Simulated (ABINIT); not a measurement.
# A GW chain in ABINIT: WO3 (Pm-3m)

Aim: the G0W0 gap of WO3 (Pm-3m) on LDA, step by step.

Program: ABINIT 10.8.3. Level of theory: LDA and many-body steps on it, plane waves. Results are calculated unless marked as measured.

This is a report of a sequence of runs, with most program output left out.

## 1. The starting structure

Symmetry: Pm-3m, No. 221, cubic system. Conventional cell: a = 3.806 Å, b = 3.806 Å, c = 3.806 Å, α = 90.00°, β = 90.00°, γ = 90.00°. Nearest to W lie 6 O at 1.90 Å. Nearest to O lie 2 W at 1.90 Å. Farther neighbours and most contacts between anions are not listed.

Coordinates:

```cif
data_structure
_symmetry_space_group_name_H-M 'P 1'
_symmetry_Int_Tables_number 1
_cell_length_a 3.8062
_cell_length_b 3.8062
_cell_length_c 3.8062
_cell_angle_alpha 90.000
_cell_angle_beta 90.000
_cell_angle_gamma 90.000
_cell_volume 55.14
loop_
_atom_site_label
_atom_site_type_symbol
_atom_site_fract_x
_atom_site_fract_y
_atom_site_fract_z
_atom_site_occupancy
W1 W 0.00000 0.00000 0.00000 1
O2 O 0.00000 0.00000 0.50000 1
O3 O 0.00000 0.50000 0.00000 1
O4 O 0.50000 0.00000 0.00000 1
```

The cell and positions are those that the Materials Project relaxed with its own functionals (PBE, PBE+U or r2SCAN), kept fixed. Spin-orbit coupling is left out unless a step names it.

## 2. Ground state

This step: ABINIT 10.8.3; DFT, LDA, plane waves, norm-conserving pseudopotentials.

The ground-state density comes first.

Input file run.abi:

```
acell 3*1.0 Angstrom
rprim 
  3.806204750000 0.000000000000 0.000000000000
  0.000000000000 3.806204750000 0.000000000000
  0.000000000000 0.000000000000 3.806204750000
ntypat 2
znucl 74 8
natom 4
typat 1 2 2 2
xred 
  0.000000000000 0.000000000000 0.000000000000
  0.000000000000 0.000000000000 0.500000000000
  0.000000000000 0.500000000000 0.000000000000
  0.500000000000 0.000000000000 0.000000000000
pp_dirpath "pseudos"
pseudos "W.upf, O.upf"
ecut 36
ngkpt 6 6 6
nshiftk 1
shiftk 0 0 0
kptopt 1
chksymbreak 0
nband 22
occopt 1
tolvrs 1e-10
nstep 60
prtwf 0
indata_prefix "in"
outdata_prefix "out"
tmpdata_prefix "tmp"
```

The run is started by

```
OMP_NUM_THREADS=1 mpirun -n 4 abinit run.abi > log
```

It took 18 s on 4 MPI ranks of Arm Neoverse V2, shared host; peak memory 0.31 GiB; 71 s of CPU time.

This step gave:

```yaml
total_energy: -3415.7347 eV
gap: 0.5374 eV
k_of_the_valence_top: 0.5, 0.5, 0.5
k_of_the_conduction_bottom: 0, 0, 0
least_direct_gap: 1.602 eV
pressure: -8.364 GPa
```

The gap is indirect, with the least direct gap 1.06 eV higher.

The cutoff was set for levels, not for stress, so the pressure can be off by some GPa.

## 3. Bands along the symmetry lines

The cheap functional maps the bands first; the places of the edges decide which points the dearer methods must see.

Input file run.abi:

```
acell 3*1.0 Angstrom
rprim 
  3.806204750000 0.000000000000 0.000000000000
  0.000000000000 3.806204750000 0.000000000000
  0.000000000000 0.000000000000 3.806204750000
ntypat 2
znucl 74 8
natom 4
typat 1 2 2 2
xred 
  0.000000000000 0.000000000000 0.000000000000
  0.000000000000 0.000000000000 0.500000000000
  0.000000000000 0.500000000000 0.000000000000
  0.500000000000 0.000000000000 0.000000000000
pp_dirpath "pseudos"
pseudos "W.upf, O.upf"
ecut 36
iscf -2
irdden 1
kptopt 0
nkpt 50
kpt 
  0.00000000 0.00000000 0.00000000
  0.00000000 0.06250000 0.00000000
  0.00000000 0.12500000 0.00000000
  0.00000000 0.18750000 0.00000000
  0.00000000 0.25000000 0.00000000
  0.00000000 0.31250000 0.00000000
  0.00000000 0.37500000 0.00000000
  0.00000000 0.43750000 0.00000000
  0.00000000 0.50000000 0.00000000
  0.06250000 0.50000000 0.00000000
  0.12500000 0.50000000 0.00000000
  0.18750000 0.50000000 0.00000000
  0.25000000 0.50000000 0.00000000
  0.31250000 0.50000000 0.00000000
  0.37500000 0.50000000 0.00000000
  0.43750000 0.50000000 0.00000000
  0.50000000 0.50000000 0.00000000
  0.43750000 0.43750000 0.00000000
  0.37500000 0.37500000 0.00000000
  0.31250000 0.31250000 0.00000000
  0.25000000 0.25000000 0.00000000
  0.18750000 0.18750000 0.00000000
  0.12500000 0.12500000 0.00000000
  0.06250000 0.06250000 0.00000000
  0.00000000 0.00000000 0.00000000
  0.06250000 0.06250000 0.06250000
  0.12500000 0.12500000 0.12500000
  0.18750000 0.18750000 0.18750000
  0.25000000 0.25000000 0.25000000
  0.31250000 0.31250000 0.31250000
  0.37500000 0.37500000 0.37500000
  0.43750000 0.43750000 0.43750000
  0.50000000 0.50000000 0.50000000
  0.43750000 0.50000000 0.43750000
  0.37500000 0.50000000 0.37500000
  0.31250000 0.50000000 0.31250000
  0.25000000 0.50000000 0.25000000
  0.18750000 0.50000000 0.18750000
  0.12500000 0.50000000 0.12500000
  0.06250000 0.50000000 0.06250000
  0.00000000 0.50000000 0.00000000
  0.50000000 0.50000000 0.50000000
  0.50000000 0.50000000 0.43750000
  0.50000000 0.50000000 0.37500000
  0.50000000 0.50000000 0.31250000
  0.50000000 0.50000000 0.25000000
  0.50000000 0.50000000 0.18750000
  0.50000000 0.50000000 0.12500000
  0.50000000 0.50000000 0.06250000
  0.50000000 0.50000000 0.00000000
istwfk *1
nband 27
nbdbuf 6
tolwfr 1e-07
nstep 50
prtwf 0
prtvol 0
indata_prefix "in"
outdata_prefix "out"
tmpdata_prefix "tmp"
```

Run time: 20 s. Hardware: 4 MPI ranks; peak memory 0.33 GiB.

Numbers from this step:

| Quantity | Value |
| --- | --- |
| gap | 0.5374 eV |
| k of the valence top | 0.5, 0.5, 0.5 |
| k of the conduction bottom | 0, 0, 0 |
| least direct gap | 1.602 eV |

The gap is 0.537 eV, as in the run before at this level.

Electronic bands along the path, in eV, zero at the top of the highest filled band:

| point | band 13 | band 14 | band 15 | band 16 | band 17 | band 18 | band 19 | band 20 |
| --- | --- | --- | --- | --- | --- | --- | --- | --- |
| Γ | -1.18 | -1.06 | -1.06 | -1.06 | 0.54 | 0.54 | 0.54 | 5.64 |
| halfway | -2.09 | -1.33 | -1.09 | -1.09 | 0.57 | 2.57 | 2.57 | 5.65 |
| X | -2.49 | -1.48 | -1.08 | -1.08 | 0.59 | 4.06 | 4.06 | 5.66 |
| halfway | -2.06 | -2.01 | -1.68 | -0.59 | 2.59 | 4.07 | 4.58 | 6.79 |
| M | -2.26 | -1.93 | -1.93 | -0.01 | 4.08 | 4.08 | 5.44 | 7.10 |
| halfway | -1.96 | -1.76 | -1.70 | -0.75 | 2.49 | 2.66 | 3.43 | 6.60 |
| Γ | -1.18 | -1.06 | -1.06 | -1.06 | 0.54 | 0.54 | 0.54 | 5.64 |
| halfway | -3.99 | -0.92 | -0.92 | -0.62 | 3.25 | 3.54 | 3.54 | 8.88 |
| R | -5.44 | 0.00 | 0.00 | 0.00 | 5.46 | 5.46 | 5.46 | 8.74 |
| halfway | -3.99 | -0.81 | -0.80 | -0.47 | 3.45 | 4.52 | 4.68 | 9.26 |
| X | -2.49 | -1.48 | -1.08 | -1.08 | 0.59 | 4.06 | 4.06 | 5.66 |
| jump to R | -5.44 | 0.00 | 0.00 | 0.00 | 5.46 | 5.46 | 5.46 | 8.74 |
| halfway | -4.76 | -0.62 | -0.62 | -0.01 | 4.61 | 4.61 | 5.45 | 9.43 |
| M | -2.26 | -1.93 | -1.93 | -0.01 | 4.08 | 4.08 | 5.44 | 7.10 |

## 4. Empty states on the mesh, 4×4×4 mesh, 213 bands

The sums over transitions need many empty states on a uniform mesh; this step solves for them.

Input file run.abi:

```
acell 3*1.0 Angstrom
rprim 
  3.806204750000 0.000000000000 0.000000000000
  0.000000000000 3.806204750000 0.000000000000
  0.000000000000 0.000000000000 3.806204750000
ntypat 2
znucl 74 8
natom 4
typat 1 2 2 2
xred 
  0.000000000000 0.000000000000 0.000000000000
  0.000000000000 0.000000000000 0.500000000000
  0.000000000000 0.500000000000 0.000000000000
  0.500000000000 0.000000000000 0.000000000000
pp_dirpath "pseudos"
pseudos "W.upf, O.upf"
ecut 36
ngkpt 4 4 4
nshiftk 1
shiftk 0 0 0
kptopt 1
chksymbreak 0
irdden 1
istwfk *1
nband 213
prtvol 0
optdriver 6
gwr_task "HDIAGO"
paral_kgb 0
occopt 1
indata_prefix "in"
outdata_prefix "out"
tmpdata_prefix "tmp"
```

The job ended after 2 min (4 MPI ranks; peak memory 3.4 GiB; 8 min of CPU time).

Numbers from this step:

* gap: 0.5376 eV
* k of the valence top: 0.5, 0.5, 0.5
* k of the conduction bottom: 0, 0, 0
* least direct gap: 1.602 eV
* k points computed: 10
* lowest point of the top converged band, above the valence top: 121.6483 eV

On this mesh the gap is 0.538 eV.

## 5. Screening, 4×4×4 mesh, 205 bands, screening to 179.6 eV

The RPA dielectric matrix is built and inverted for each q.

This step: RPA screening on LDA, plane waves, norm-conserving pseudopotentials.

run.abi: that of step 4 with these lines changed.

```diff
@@ -22,10 +22,11 @@
 chksymbreak 0
-irdden 1
 istwfk *1
-nband 213
-prtvol 0
-optdriver 6
-gwr_task "HDIAGO"
-paral_kgb 0
 occopt 1
+irdwfk 1
+optdriver 3
+nband 205
+ecuteps 6.6
+inclvkb 2
+awtr 1
+symchi 1
 indata_prefix "in"
```

It took 1.9 min on 4 MPI ranks; peak memory 1.4 GiB.

Numbers from this step:

| Quantity | Value |
| --- | --- |
| ε∞ with local fields, on this mesh, along the program's q direction | 16.54 |
| the same without local fields | 17.27 |
| plasma frequency | 28.29 eV |
| plane waves in the screening matrix | 305 |

Local fields lower ε∞ by 4 %. On a Γ-centred mesh this coarse the value itself is usually too large, while a short band sum pulls it down.

## 6. Self-energy, 4×4×4 mesh, 205 bands, screening to 179.6 eV

The self-energy is evaluated for the states that the input lists, and the levels follow from it, in one-shot runs by the linearised quasiparticle equation.

This step: G0W0 on LDA, plane waves, norm-conserving pseudopotentials.

run.abi: that of step 5 with these lines changed.

```diff
@@ -25,8 +25,33 @@
 irdwfk 1
-optdriver 3
+optdriver 4
 nband 205
+gwcalctyp 0
+ecutsigx 36
+symsigma 1
+nkptgw 10
+kptgw 
+  0.0000000000 0.0000000000 0.0000000000
+  0.2500000000 0.0000000000 0.0000000000
+  0.5000000000 0.0000000000 0.0000000000
+  0.2500000000 0.2500000000 0.0000000000
+  0.5000000000 0.2500000000 0.0000000000
+  0.5000000000 0.5000000000 0.0000000000
+  0.2500000000 0.2500000000 0.2500000000
+  0.5000000000 0.2500000000 0.2500000000
+  0.5000000000 0.5000000000 0.2500000000
+  0.5000000000 0.5000000000 0.5000000000
+bdgw 
+  8 25
+  8 25
+  8 25
+  8 25
+  8 25
+  8 25
+  8 25
+  8 25
+  8 25
+  8 25
 ecuteps 6.6
-inclvkb 2
-awtr 1
-symchi 1
+irdscr 1
+ppmodel 1
 indata_prefix "in"
```

It took 14 min on 4 MPI ranks; peak memory 1.7 GiB.

Numbers from this step:

```yaml
g0w0_gap_on_the_mesh: 1.394 eV
starting_gap_on_the_mesh: 0.5376 eV
k_of_the_valence_top: 0.5, 0.5, 0.5
k_of_the_conduction_bottom: 0, 0, 0
z_at_the_valence_top: 0.742
z_at_the_conduction_bottom: 0.802
least_direct_g0w0_gap_on_the_computed_points: 2.543 eV
```

The gap on the mesh goes from 0.54 eV to 1.39 eV, a correction of +0.86 eV.

Limits: finite bands, cutoff and mesh; no spin-orbit coupling; coarse k mesh. v1 is the top filled band, c1 the lowest empty one. The levels before and after the correction (eV, zero at the valence-band top of each column):

|  | conduction bottom | valence top |
| --- | --- | --- |
| Kohn-Sham | 0.54 | 0.00 |
| G0W0 | 1.39 | 0.00 |

|  | level | energy (eV) |
| --- | --- | --- |
| Kohn-Sham | Γ v3-v1 | -1.064 |
| Kohn-Sham | Γ c1-c3 | 0.538 |
| Kohn-Sham | (0.5 0.5 0.5) v3-v1 | 0.000 |
| Kohn-Sham | (0.5 0.5 0.5) c1-c3 | 5.462 |
| G0W0 | Γ v3-v1 | -1.149 |
| G0W0 | Γ c1-c3 | 1.394 |
| G0W0 | (0.5 0.5 0.5) v3-v1 | 0.000 |
| G0W0 | (0.5 0.5 0.5) c1-c3 | 6.520 |

## 7. Where the time went

Times are wall times on 4 MPI ranks of Arm Neoverse V2, shared host, good to a factor of about two.

| step | time | share | memory (GiB) |
| --- | --- | --- | --- |
| ground state | 18 s | 2 % | 0.31 |
| bands along the symmetry lines | 20 s | 2 % | 0.33 |
| empty states on the mesh | 2 min | 11 % | 3.4 |
| screening | 1.9 min | 10 % | 1.4 |
| self-energy | 14 min | 75 % | 1.7 |

## 8. Outcome

| Item | Value |
| --- | --- |
| LDA gap | 0.54 eV, indirect |
| G0W0 gap on the mesh | 1.39 eV |
| GW settings | 4×4×4 mesh, 205 bands, screening to 179.6 eV, Godby-Needs plasmon pole |
| known limits | not at the basis limit; no spin-orbit coupling; coarse k mesh |

In words: G0W0 moves the gap on the mesh from 0.54 eV to 1.39 eV (+0.86 eV), with Z of 0.74 and 0.80 at the edges. Local fields lower the RPA ε∞ on this mesh from 17.27 to 16.54; a Γ-centred mesh this coarse tends to raise both, most where the direct gap is narrow, while a short band sum lowers them. The dearest step here is «self-energy». Bands and cutoff are finite, so the gap is not at the basis limit. The miss can reach some tenths of an eV and take either sign; the mesh is an error of its own. The 4×4×4 mesh is coarse for this cell, which bears on the long-range parts of exchange and screening. The many-body steps are scalar-relativistic: spin-orbit coupling is not in them.

[Paths, hosts, dates, memory and timing lines, banners, echoed tables and standing remarks are left out of the program output.]

[Logs are printed without paths, hosts, clocks, repeated set-up lines and the standing remarks that a program may print on its own settings, such as how far it seeks lower states.]

[Runs of the session that timed out or met a known fault of the program may be left out.]

[Hosts, paths, dates, database ids (printed as entryN), source tags and the programs' standing remarks are cut or masked in the printed files.]

[G0W0 gaps are taken among the corrected bands and points alone; a level outside them can change the order at an edge.]

[Where the unnamed code stands beside ABINIT at settings called matched, ABINIT's density can come from a denser mesh and the files from another edition; pairs whose starting gaps differed by over 0.03 eV were left out, so agreement reads better than it is.]
